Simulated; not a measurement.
# MgO (Periclase, Fm-3m): from the cell to its phonons, part 2 of 3

Aim: the vibrations of MgO (Periclase, Fm-3m), their spectra, and whether the structure is stable.

DFT PBEsol, scalar-relativistic, plane waves, PAW.

So far. Step 3 (Tight relaxation): The forces vanish by symmetry and the pressure is -0.009 GPa, within the tolerances set. The cell now holds 9.35 Å³/atom. The relaxed cell has a = 4.214 Å (conventional setting).

The database entry behind the starting cell differs from later determinations by our own check (about 0.1 % long), so it need not match the best structure at ambient conditions.

## (4) Zone-centre response

The zone centre comes first: it holds the modes that light can see, as far as symmetry allows. The response to a homogeneous field gives the Born charges and the dielectric tensor.

File input.yaml:

```yaml
crystal:
  lattice:
    - [0.0, 2.1070782909, 2.1070782909]
    - [2.1070782909, 0.0, 2.1070782909]
    - [2.1070782909, 2.1070782909, 0.0]
  atoms:
    - { symbol: Mg, position: [0.0, 0.0, 0.0] }
    - { symbol: O, position: [0.5, 0.5, 0.5] }
kpoints:
  mp_grid: { grid: [8, 8, 8] }
hamiltonian:
  xc: pbesol
scf:
  occupations: { method: fixed }
output:
  eigenvalues: true
phonons:
  method: dfpt
  dielectric: true
  rigid_motions: translations
```

Run with:

```
$ dft run input.yaml --threads 4 --pin off --max-ram 7168MiB --backend cpu --events-out ev --progress --plain --runs-dir out
```

Numbers of over 12 decimals in the logs are rounded to 6 here.

What it wrote:

```text
[...]
Crystal: 2 atoms, lattice volume = 18.710 Å³
Basis set: ecut = 420 eV, 339 PW (Γ), exchange–correlation on 40×40×40 points (8 copies of the dense FFT grid, shifted against one another)
Bands: 12, of which v1, the nominal top of the filled ones, is band 8 counted from 1 (7 counted from 0)
Symmetry: 48 space group operations
k-points: 59 of 512 (irreducible under 8 space group operations, time reversal used)
[...]
SCF iter   1: F=—  HF=-2475.880893 eV  |F-HF|=—  |Δ(HF+E_count)|=         —  Δρ=1.46e-2  dr2=3.16e-2  ethr=1.77e-3  ⟨swp⟩=4.7  Hψ=3697  notcnv=0  defer=101
[...]
SCF iter   7: F=-2475.871281 eV  HF=-2475.871281 eV  |F-HF|=1.23e-11  |Δ(HF+E_count)|=  4.63e-10  Δρ=3.66e-7  dr2=1.20e-11  ethr=1.00e-12  ⟨swp⟩=7.8  Hψ=3822  notcnv=0
SCF 1 converged in 7 iterations: F = -2475.871281 eV  dr2 = 1.20e-11
[...]
DFPT response loops at Γ: preconditioner auto → none (the input reference at scf.mixing.eps_inf says where Resta's filter doesn't serve); β = 0.50; Broyden in place of MSR1
── the response to a field inside a basis, on 8×8×8 k-points: an SCF that follows is theirs, and a resumed run solves both again ──
Bands: 9, of which v1, the nominal top of the filled ones, is band 8 counted from 1 (7 counted from 0)
k-points: 60 of 512 (irreducible under 12 space group operations)
[...]
Eigensolver: Dense (60 Hₖ)
SCF iter   1: F=—  HF=-2475.874856 eV  |F-HF|=—  |Δ(HF+E_count)|=         —  Δρ=8.61e-4  dr2=1.98e-5  ethr=1.00e-1
[...]
SCF iter   4: F=-2475.874869 eV  HF=-2475.874869 eV  |F-HF|=7.75e-9  |Δ(HF+E_count)|=   5.27e-7  Δρ=1.24e-5  dr2=7.48e-9  ethr=8.19e-9
SCF 1 converged in 4 iterations: F = -2475.874869 eV  dr2 = 7.48e-9
[...]
SCF converged after 7 iterations
Free energy (F): -2475.871281 eV
[...]
Internal energy: -2475.871281 eV  (E = F + TS)
E sigma→0 (E₀):  -2475.871281 eV
Fermi energy:    7.995113 eV
[...]
--- Band table (eV; the first three rows and the last of 59) ---
  k-point 0: bands = [... 4 lower, -9.1918, 7.9951, 7.9951, 7.9951, 12.6147, 23.6615, 23.6615, 23.6615]
  k-point 1: bands = [... 4 lower, -9.0205, 7.0263, 7.8911, 7.8911, 13.5352, 21.9504, 24.0174, 24.0174]
  k-point 2: bands = [... 4 lower, -8.5759, 5.3069, 7.6526, 7.6526, 14.9713, 20.4090, 24.5097, 24.5097]
  k-point 58: bands = [... 4 lower, -7.5573, 5.0179, 5.0179, 6.2073, 19.4927, 19.4927, 20.0526, 23.3768]
--- Phonons (Γ-DFPT): 2 representative perturbations + reference, on 59 of 512 k-points (Σ response iterations 7) ---
  k mesh reduced under 8 symmetry operations, with k and −k counted as one. Each operation leaves every solved perturbation unchanged. A smaller set is not considered because the run solves the response to a homogeneous field
  ASR residual: 2.107e-4 → 0.000e0 eV/Å²; symmetrization residual: 9.686e-7 eV/Å²
  ASR residual per site (eV/Å²): 1.41e-4 2.11e-4
  Γ frequencies (cm⁻¹): 0.00 0.00 0.00 387.54 387.54 387.54
  ε∞ (high-frequency dielectric tensor):
        3.245997     0.000000    -0.000000
        0.000000     3.245997     0.000000
       -0.000000     0.000000     3.245997
  ε⁰ (static dielectric tensor: ions relaxed, cell fixed):
       10.362284    -0.000000     0.000000
       -0.000000    10.362284     0.000000
        0.000000     0.000000    10.362284
  ε⁰ − ε∞ (ionic part):
        7.116288    -0.000000     0.000000
       -0.000000     7.116288     0.000000
        0.000000     0.000000     7.116288
  softest optical mode at Γ: 387.54 cm⁻¹; the repairs (sum rule, projections) moved no ω² at Γ by more than (1.92 cm⁻¹)²
  Born effective charges Z* (e; rows j = field, columns β = displacement):
    site 0:
         1.98008   -0.00000    0.00000
         0.00000    1.98008    0.00000
         0.00000   -0.00000    1.98008
    site 1:
        -1.98008    0.00000   -0.00000
        -0.00000   -1.98008    0.00000
        -0.00000    0.00000   -1.98008
  Z* charge neutrality: 7.553e-4 e pre-enforcement
  solved inside a basis spanned on kpoints, on 8×8×8 k-points, its susceptibility summed on 12×12×12: ε∞ is read to err by 7.1e-3, Z* by 1.1e-2 e (field_mesh: kpoints solves on kpoints); Z* is corrected for what the basis lacks
  optical modes at Γ without the LO–TO term, one row a degenerate level:
      ω (cm⁻¹)  modes    IR ((D/Å)²/amu)
        387.54      3            28.1262
  optical modes at Γ + LO–TO along q̂ = [1.0000, 0.0000, 0.0000]:
      ω (cm⁻¹)  modes    IR ((D/Å)²/amu)
        387.54      2            18.7508
        692.41      1             9.3754
  optical modes at Γ + LO–TO along q̂ = [0.0000, 1.0000, 0.0000]:
      ω (cm⁻¹)  modes    IR ((D/Å)²/amu)
        387.54      2            18.7508
        692.41      1             9.3754
  optical modes at Γ + LO–TO along q̂ = [0.0000, 0.0000, 1.0000]:
      ω (cm⁻¹)  modes    IR ((D/Å)²/amu)
        387.54      2            18.7508
        692.41      1             9.3754
```

The job ended after 6.3 s (4 threads of Intel Xeon Platinum 8259CL at 2.50GHz (Skylake/Cascade Lake), shared host; peak memory 0.46 GiB; 21 s of CPU time).

Numbers from this step:

```yaml
sum_rule_residual_before_enforcement: 2.11e-4 eV/Å²
miss_of_the_charge_sum_rule: 7.55e-4 e
estimated_error_of_the_dielectric_tensor: 0.007139
estimated_error_of_the_born_charges: 0.01102 e
point_group: m-3m
highest_optical_mode_at_the_zone_centre_no_lo_to_term: 387.5 cm⁻¹
lowest_optical_zone_centre_mode: 387.5 cm⁻¹
mean_high_frequency_dielectric_constant: 3.246
largest_born_charge_third_of_the_trace: 1.980 e
mean_static_dielectric_constant: 10.36
top_of_the_zone_centre_spectrum_with_the_field: 692.4 cm⁻¹
```

Without the LO-TO term. Patterns of degenerate modes are one choice out of their space. The modes at Γ (shares of kinetic energy by element, %):

```
mode  frequency (cm⁻¹)  symmetry  Mg %  O %
   1               0.0  acoustic    60   40
   2               0.0  acoustic    60   40
   3               0.0  acoustic    60   40
   4             387.5       T1u    40   60
   5             387.5       T1u    40   60
   6             387.5       T1u    40   60
```

Displacements in mode 5 (387.5 cm⁻¹), the largest set to 1:
```
Mg1  0.00  0.00 -0.66
O2   0.00  0.00  1.00
```

Optical modes at the zone centre, without and with the macroscopic field of the longitudinal modes; each column is sorted by frequency, so a row need not hold one and the same mode. Modes with and without the field, by row:

```
rank among optical modes  no field (cm⁻¹)  q along (1, 0, 0) (cm⁻¹)
                       1            387.5                     387.5
                       2            387.5                     387.5
                       3            387.5                     692.4
```

Born charge (rows field, columns displacement) (e), principal values of the symmetric part by kind of site:

```
atom  atoms with these values    low  middle   high   mean
 Mg1                        1   1.98    1.98   1.98   1.98
  O2                        1  -1.98   -1.98  -1.98  -1.98
```

In full for Mg1:

```
1.98 0.00 0.00
0.00 1.98 0.00
0.00 0.00 1.98
```

High-frequency dielectric tensor:

```
3.25 0.00 0.00
0.00 3.25 0.00
0.00 0.00 3.25
```

Static dielectric tensor (ions relaxed, fixed cell):

```
10.36  0.00  0.00
 0.00 10.36  0.00
 0.00  0.00 10.36
```

Transverse modes. Infrared lines, with heights relative to the strongest:

```
position (cm⁻¹)  label  relative intensity
            388    T1u                 100
```

Before it was imposed, the acoustic sum rule was missed by 2.1e-4 eV/Å² and the charge sum rule by 7.6e-4 e. Small misses are needed for a sound result but don't prove that mesh and cutoff are converged. The lowest optical mode is real, 388 cm⁻¹.

(Part 2 of 3 ends here.)

[Logs are printed without paths, hosts, clocks, repeated set-up lines and the standing remarks that a program may print on its own settings, such as how far it seeks lower states.]

[Hosts, paths, dates, database ids (printed as entryN), source tags and the programs' standing remarks are cut or masked in the printed files.]
